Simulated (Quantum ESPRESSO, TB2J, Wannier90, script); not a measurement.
# KTiS2: a test of exchange couplings that could not be completed, part 2 of 2

Aim: exchange couplings of KTiS2 from a Wannier model, and a test of them on the energies of other orders.

Quantum ESPRESSO, Wannier90 and TB2J; PBE, plane waves, collinear spins.

So far. Step 2 (Self-consistent run): The run ends ferromagnetic, in the typed pattern.

## Step 6: Wannier90, spin down

w_dn.win is the same file as w_up.win; the overlaps are those of the other spin channel.

The run is started by

```
OMP_NUM_THREADS=1 mpirun -n 4 wannier90.x w_dn > wannier90_dn.out
```

Numbers of over 12 decimals in the logs are rounded to 6 here.

The program printed:

```text
[excerpt: banners, tables of k-points and intermediate centres left out]
                                    SYSTEM
                                    ------
                              Lattice Vectors (Ang)
                    a_1     1.831278   1.057289   7.296870
                    a_2    -1.831278   1.057289   7.296870
                    a_3     0.000000  -2.114578   7.296870
                   Unit Cell Volume:      84.76875  (Ang^3)
                        Reciprocal-Space Vectors (Ang^-1)
                    b_1     1.715519   0.990456   0.287027
[...]
 All done: wannier90 exiting
```

Wannier90's subspace iteration was stopped at its cap, which is common practice; the check of the interpolation is the first test of the model.

Read from the output:

- gauge-invariant spread: 25.54 Å²
- diagonal spread: 2.556 Å²
- off-diagonal spread: 7.452 Å²
- total spread: 35.55 Å²

Interpolated by postw90 (geninterp) along a path through the zone, the model misses the run's bands near the Fermi energy by 19 meV r.m.s. (132 meV at most).

## Step 7: Couplings by TB2J

The run is started by

```
OMP_NUM_THREADS=1 wann2J.py --posfile POSCAR --efermi 8.4973 --kmesh 7 7 7 --elements Ti --prefix_up w_up --prefix_down w_dn --emin -15.2 --nz 60 --rcut 8 --np 1 --output_path TB2J_results > tb2j.out
```

The program printed:

```text
TB2J version 0.9.22
Copyright (C) 2018-2026  TB2J group.
This software is distributed with the 2-Clause BSD License, without any warranty. For more details, see the LICENSE file delivered with this software.
Reading atomic structure from file ./POSCAR.
Reading Wannier90 hamiltonian: spin up.
Reading Wannier90 hamiltonian: spin down.
Starting to calculate exchange.
Using CPU for calculation.
starting to prepare eigenvalues and eigenvectors for 343 k-points...
Finished preparing eigenvalues and eigenvectors.
starting to prepare eigenvalues and eigenvectors for 343 k-points...
Finished preparing eigenvalues and eigenvectors.
A gap is found at -14.494317, set emin to it.
Green's function Calculation started.
All calculation finished. The results are in TB2J_results directory.
```

The first shells as TB2J gives them (meV; mean, least and largest), not tested:

```tsv
pair	distance (Å)	pairs	mean	least	largest
Ti-Ti	3.663	6	9.61	9.58	9.67
Ti-Ti	6.344	6	-0.858	-0.984	-0.796
Ti-Ti	7.325	6	-0.647	-0.664	-0.614
```

## Step 8: Order ferro +

The input, order.in:

```
&control
  calculation = 'scf', prefix = 'w', outdir = './tmp', pseudo_dir = './pseudo'
/
&system
  ibrav = 0, nat = 4, ntyp = 3
  ecutwfc = 71
  occupations = 'smearing', smearing = 'fd', degauss = 0.003675
  nspin = 2
  starting_magnetization(2) = 0.125
/
&electrons
  conv_thr = 1e-07, mixing_beta = 0.25, mixing_mode = 'local-TF', electron_maxstep = 100
/
CELL_PARAMETERS angstrom
 1.83127795 1.05728882 7.29687015
 -1.83127795 1.05728882 7.29687015
 0.00000000 -2.11457764 7.29687015
ATOMIC_SPECIES
 K 1.0 K.upf
 Ti 1.0 Ti.upf
 S 1.0 S.upf
ATOMIC_POSITIONS crystal
 K 0.50000000 0.50000000 0.50000000
 Ti 0.00000000 0.00000000 0.00000000
 S 0.72947400 0.72947400 0.72947400
 S 0.27052600 0.27052600 0.27052600
K_POINTS automatic
 10 10 10 0 0 0
```

The run is started by

```
OMP_NUM_THREADS=1 mpirun -n 4 pw.x -nk 4 -in order.in > order.out
```

The program printed:

```text
[excerpt: banner, timings and solver notes left out]
[banner, memory and clock lines left out]
     bravais-lattice index     =            0
     lattice parameter (alat)  =      14.3564  a.u.
     unit-cell volume          =     572.0479 (a.u.)^3
     number of atoms/cell      =            4
     number of atomic types    =            3
     number of electrons       =        33.00
[...]
xc contribution           =     -43.10522411 Ry
     ewald contribution        =    -147.05446704 Ry
     total magnetization       =     0.97 Bohr mag/cell
     absolute magnetization    =     1.10 Bohr mag/cell
     convergence has been achieved in  12 iterations
     XML data file, charge density, pseudopotentials, collected wavefunctions
                                        0.00s GPU  (    2919 calls)
                                        0.00s GPU  (    2919 calls)
[key lines of the parts left out:]
!    total energy              =    -223.36767037 Ry
the Fermi energy is     8.4805 ev
```

Elapsed: 13 min, on 4 MPI ranks; 52 min of CPU time.

The run ends ferromagnetic, with a largest moment of 0.74 μB and 0.000 eV an atom from the first run.

## Step 9: Order antiferro q=(0,0,1/2) +−

The input, order.in:

```
&control
  calculation = 'scf', prefix = 'w', outdir = './tmp', pseudo_dir = './pseudo'
/
&system
  ibrav = 0, nat = 8, ntyp = 4
  ecutwfc = 71
  occupations = 'smearing', smearing = 'fd', degauss = 0.003675
  nspin = 2
  starting_magnetization(2) = 0.125
  starting_magnetization(3) = -0.125
/
&electrons
  conv_thr = 1e-07, mixing_beta = 0.25, mixing_mode = 'local-TF', electron_maxstep = 100
/
CELL_PARAMETERS angstrom
 1.83127795 1.05728882 7.29687015
 -1.83127795 1.05728882 7.29687015
 0.00000000 -4.22915527 14.59374029
ATOMIC_SPECIES
 K 1.0 K.upf
 Ti1 1.0 Ti.upf
 Ti2 1.0 Ti.upf
 S 1.0 S.upf
ATOMIC_POSITIONS crystal
 K 0.50000000 0.50000000 0.25000000
 K 0.50000000 0.50000000 0.75000000
 Ti1 0.00000000 0.00000000 0.00000000
 Ti2 0.00000000 0.00000000 0.50000000
 S 0.72947400 0.72947400 0.36473700
 S 0.72947400 0.72947400 0.86473700
 S 0.27052600 0.27052600 0.13526300
 S 0.27052600 0.27052600 0.63526300
K_POINTS automatic
 10 10 5 0 0 0
```

The program printed:

```text
[excerpt: banner, timings and solver notes left out]
[banner, memory and clock lines left out]
     bravais-lattice index     =            0
     lattice parameter (alat)  =      14.3564  a.u.
     unit-cell volume          =    1144.0957 (a.u.)^3
     number of atoms/cell      =            8
     number of atomic types    =            4
     number of electrons       =        66.00
     number of Kohn-Sham states=           40
     kinetic-energy cutoff     =      71.0000  Ry
[...]
total magnetization       =    -0.01 Bohr mag/cell
     absolute magnetization    =     1.65 Bohr mag/cell
     iteration #  6     ecut=    71.00 Ry     beta= 0.25
     total energy              =    -446.72714860 Ry
     estimated scf accuracy    <       0.00655503 Ry
     total magnetization       =    -0.00 Bohr mag/cell
     absolute magnetization    =     1.50 Bohr mag/cell
     iteration #  7     ecut=    71.00 Ry     beta= 0.25
     c_bands:  1 eigenvalues not converged
     iteration #  7     ecut=    71.00 Ry     beta= 0.25
     c_bands:  1 eigenvalues not converged
```

Elapsed: 53 min, on 4 MPI ranks.

The run was cut off at its time limit.

## Step 10: What came out

```yaml
test_of_the_couplings: not completed
```

What this shows: Fewer than two orders converged with their typed signs and full moments, so there is no difference of energies to predict.

[Logs and program files are shortened in this print: banners, set-up blocks, solver, clock and traceback lines can be left out without a mark of their own.]

[Logs are printed without paths, hosts, clocks, repeated set-up lines and the standing remarks that a program may print on its own settings, such as how far it seeks lower states.]

[Hosts, paths, dates, database ids (printed as entryN), source tags and the programs' standing remarks are cut or masked in the printed files.]

[Where a cell is said to come from a database of computed structures, the database is the Materials Project.]

[Lattice constants of own cells that a recipe calls measured were typed without a cited source.]

[This study's Quantum ESPRESSO runs used version 7.5.]
